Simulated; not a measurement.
# CaHBr (layers cut from the bulk crystal): the gap up the ladder of methods

Wanted: a ladder of band gaps for CaHBr (layers cut from the bulk crystal), cheapest first.

Program: an electronic-structure code. Level of theory: density functionals, hybrids and G0W0, plane waves, PAW. Results are calculated unless marked as measured.

Most raw output is cut from this account.

### Step 1. The structure

The cell holds 12 atoms: 4 Br, 4 Ca and 4 H. Cell: a = 3.758 Å, b = 3.758 Å, c = 48.500 Å, α = 90.0°, β = 90.0°, γ = 90.0°. It derives from CaHBr. Regions: layer 1, 6 atoms (2 Br, 2 Ca and 2 H); layer 2, 6 atoms (2 Br, 2 Ca and 2 H). Vacuum lies along c.

The structure was relaxed with PBEsol-D3(BJ). At the settings of the band run the largest force is still 0.07 eV/Å. The runs that relaxed it are not among those shown. The Coulomb interaction is cut off across the vacuum.

### Step 2. PBEsol on the 6×6×1 mesh

Levels along a band path, at the cheap level, show where the edges lie and whether the meshes to come will hold them.

This step: DFT, PBEsol, plane waves, PAW; PAW set soft_1.

Contents of input.yaml:

```yaml
crystal:
  lattice:
    - [3.7578415835, 0.0, 0.0]
    - [0.0, 3.7578415835, 0.0]
    - [0.0, 0.0, 48.5]
  atoms:
    - { symbol: Br, position: [0.0, 0.5, 0.3695835134] }
    - { symbol: Ca, position: [0.5, 0.0, 0.3970131459] }
    - { symbol: H, position: [0.5, 0.5, 0.4230615292] }
    - { symbol: H, position: [0.0, 0.0, 0.4230615292] }
    - { symbol: Ca, position: [0.0, 0.5, 0.4491791566] }
    - { symbol: Br, position: [0.5, 0.0, 0.4750535833] }
    - { symbol: Br, position: [0.0, 0.5, 0.5249464167] }
    - { symbol: Ca, position: [0.5, 0.0, 0.5508208434] }
    - { symbol: H, position: [0.5, 0.5, 0.5769384708] }
    - { symbol: H, position: [0.0, 0.0, 0.5769384708] }
    - { symbol: Ca, position: [0.0, 0.5, 0.6029868541] }
    - { symbol: Br, position: [0.5, 0.0, 0.6304164866] }
  periodic: [true, true, false]
kpoints:
  mp_grid: { grid: [6, 6, 1] }
  band_path:
    path: [[0, 0, 0], [0.5, 0, 0], [0.5, 0.5, 0], [0, 0.5, 0], [0, 0, 0]]
    npoints: 10
hamiltonian:
  xc: pbesol
  pseudopotentials: { kind: paw, paw: { folder: soft_1 }, xc_functional: pbe }
scf:
  occupations: { method: fermi_dirac, width: 0.02 }
  n_extra_bands: 8
output:
  eigenvalues: true
  forces: true
  stress: true
  write_density: true
  write_potential: true
  elf: true
  volumetric_format: npy
```

Run with:

```
> dft run input.yaml --threads 2 --pin off --max-ram 92160MiB --backend cuda --events-out ev --progress --plain --runs-dir out --devices 1 --max-vram 13GiB
```

Elapsed: 10 s, on 1 × NVIDIA H100 80GB HBM3 (shared by 6 runs) with 2 threads of AMD EPYC 7R13 (Zen 3), shared host; peak memory 1.2 GiB; 13 s of CPU time.

Numbers from this step:

```
filled bands                    : 36
gap                             : 3.914 eV
valence top at                  : k = (0.000, 0.167, 0.000)
conduction bottom at            : Γ
least direct gap                : 3.992 eV
cell height                     : 48.5 Å
thickness between outer atoms   : 12.65 Å
ionisation potential (top face) : 6.737 eV
electron affinity (top face)    : 2.823 eV
```

The gap is indirect, with the least direct gap 0.08 eV higher.

### Step 3. PBEsol+SOC on the 6×6×1 mesh

Spin-orbit coupling can split or shift the edges; a non-collinear run measures by how much.

This step: DFT, PBEsol with spin-orbit coupling, plane waves, PAW; PAW set soft_1.

input.yaml: that of step 2 with these lines changed.

```diff
@@ -22,10 +22,18 @@
   band_path:
-    path: [[0, 0, 0], [0.5, 0, 0], [0.5, 0.5, 0], [0, 0.5, 0], [0, 0, 0]]
-    npoints: 10
+    path:
+      - [0.0, 0.0, 0.0]
+      - [0.5, 0.0, 0.0]
+      - [0.5, 0.5, 0.0]
+      - [0.0, 0.5, 0.0]
+      - [0.0, 0.1666666667, 0.0]
+    npoints: 1
 hamiltonian:
   xc: pbesol
-  pseudopotentials: { kind: paw, paw: { folder: soft_1 }, xc_functional: pbe }
+  pseudopotentials: { kind: paw_fr, paw: { folder: soft_1 }, xc_functional: pbe }
 scf:
-  occupations: { method: fermi_dirac, width: 0.02 }
-  n_extra_bands: 8
+  occupations: { method: fixed }
+  n_extra_bands: 16
+magnetization:
+  noncollinear: true
+  spin_orbit: true
 output:
```

Run time: 15 s. Hardware: 1 × NVIDIA H100 80GB HBM3 (shared by 6 runs) with 2 threads; peak memory 1.7 GiB; 15 s of CPU time.

This step gave:

```
gap                             : 3.885 eV
valence top at                  : k = (0.000, 0.167, 0.000)
conduction bottom at            : Γ
least direct gap                : 3.942 eV
cell height                     : 48.5 Å
thickness between outer atoms   : 12.65 Å
ionisation potential (top face) : 6.707 eV
electron affinity (top face)    : 2.821 eV
```

The gap stands −0.03 eV against PBEsol.

### Step 4. HSE06 on the 6×6×1 mesh

HSE06 mixes in a quarter of exact exchange at short range. Exchange couples all pairs of k points, which makes a full band path dear, so levels are read on the mesh and at chosen points.

This step: DFT, HSE06, plane waves, PAW; PAW set soft_1.

input.yaml: that of step 3 with these lines changed.

```diff
@@ -30,17 +30,8 @@
 hamiltonian:
-  xc: pbesol
-  pseudopotentials: { kind: paw_fr, paw: { folder: soft_1 }, xc_functional: pbe }
+  xc: hse06
+  pseudopotentials: { kind: paw, paw: { folder: soft_1 } }
 scf:
   occupations: { method: fixed }
-  n_extra_bands: 16
-magnetization:
-  noncollinear: true
-  spin_orbit: true
+  n_extra_bands: 8
 output:
   eigenvalues: true
-  forces: true
-  stress: true
-  write_density: true
-  write_potential: true
-  elf: true
-  volumetric_format: npy
```

The job ended after 62 s (1 × NVIDIA H100 80GB HBM3 (shared by 6 runs) with 2 threads; peak memory 1.9 GiB).

Numbers from this step:

```
gap                             : 5.302 eV
valence top at                  : k = (0.000, 0.167, 0.000)
conduction bottom at            : Γ
least direct gap                : 5.381 eV
ionisation potential (top face) : 7.535 eV
electron affinity (top face)    : 2.233 eV
```

The gap stands +1.39 eV against PBEsol.

### Step 5. G0W0@PBEsol, 6×6×1 mesh, 814 empty bands, screening to 65 eV, PAW set soft_1 files

Now the one-shot GW correction: screening in the RPA, then the self-energy of the levels asked for. This step takes PAW set soft_1 files.

This step: G0W0 on PBEsol, plane waves, PAW; PAW set soft_1.

input.yaml: that of step 4 with these lines changed.

```diff
@@ -21,17 +21,13 @@
   mp_grid: { grid: [6, 6, 1] }
-  band_path:
-    path:
-      - [0.0, 0.0, 0.0]
-      - [0.5, 0.0, 0.0]
-      - [0.5, 0.5, 0.0]
-      - [0.0, 0.5, 0.0]
-      - [0.0, 0.1666666667, 0.0]
-    npoints: 1
 hamiltonian:
-  xc: hse06
-  pseudopotentials: { kind: paw, paw: { folder: soft_1 } }
+  xc: pbesol
+  pseudopotentials: { kind: paw, paw: { folder: soft_1 }, xc_functional: pbe }
 scf:
   occupations: { method: fixed }
-  n_extra_bands: 8
-output:
-  eigenvalues: true
+  convergence: { dr2_threshold: 1.0e-10 }
+gw:
+  n_empty_bands: 814
+  ecut_chi: 65.0
+  qp_bands: [v4, c4]
+  qp_kpoints: band_edges
+  screening: { model: contour_deformation }
```

Elapsed: 75 s, on 1 × NVIDIA H100 80GB HBM3 (shared by 6 runs) with 2 threads; peak memory 4.2 GiB; 2.1 min of CPU time.

Numbers from this step:

```
bands summed                                 : 850
plane waves in the screening matrix          : 875
G0W0 gap on the mesh                         : 6.588 eV
k of the valence top                         : 0, 0.1667, 0
k of the conduction bottom                   : 0, 0, 0
starting gap on the mesh                     : 3.914 eV
least direct G0W0 gap on the computed points : 6.651 eV
```

The gap on the mesh goes from 3.91 eV to 6.59 eV, a correction of +2.67 eV. Between the two edge states, bare exchange in place of the xc potential would open the gap by 8.79 eV, and correlation takes back 6.12 eV.

### Step 6. The ladder

Times are wall times on 1 × NVIDIA H100 80GB HBM3 (shared by 6 runs) with 2 threads of AMD EPYC 7R13 (Zen 3), shared host, good to a factor of about two. G0W0 rows are gaps on the mesh, lowered by the amount that the mesh misses the start's edges, a rough step that assumes the same correction there, and left as they are where G0W0 moved an edge. Each GW time includes its own self-consistent start, and the row with a band path holds that path's cost.

```csv
level,mesh,"empty bands, cutoff",gap (eV),least direct gap (eV),time
PBEsol,6×6×1,-,3.91,3.99,10 s
PBEsol+SOC,6×6×1,-,3.89,3.94,15 s
HSE06,6×6×1,-,5.30,5.38,62 s
G0W0@PBEsol,6×6×1,"814, 65 eV",6.59,-,75 s
```

### Step 7. Outcome

* PBEsol: 3.91 eV
* PBEsol+SOC: 3.89 eV
* HSE06: 5.30 eV
* G0W0@PBEsol: 6.59 eV (850 bands)
* how G0W0 is read: gap on the mesh, lowered by the amount that the mesh misses the start's edges, a rough step that assumes the same correction there
* known limits: not at the basis limit; coarse mesh for a sheet; no spin-orbit coupling

No functional comes within 0.25 eV of G0W0@PBEsol. Of the functionals, HSE06 lies nearest G0W0@PBEsol (−1.29 eV). Spin-orbit coupling changes the PBEsol gap by −0.03 eV; only rows marked SOC hold it. Bands and cutoff are finite, so the gap is not at the basis limit. The miss can reach some tenths of an eV and take either sign; the mesh is an error of its own. The mesh in the plane is coarse for a sheet; gap and any exciton binding can still move on denser ones.

[Paths, hosts, dates, memory and timing lines, banners, echoed tables and standing remarks are left out of the program output.]

[Logs are printed without paths, hosts, clocks, repeated set-up lines and the standing remarks that a program may print on its own settings, such as how far it seeks lower states.]

[Runs of the session that timed out or met a known fault of the program may be left out.]

[Cells called generated may have been cut or substituted from an entry of the Crystallography Open Database or the Materials Project.]

[Hosts, paths, dates, database ids (printed as entryN), source tags and the programs' standing remarks are cut or masked in the printed files.]
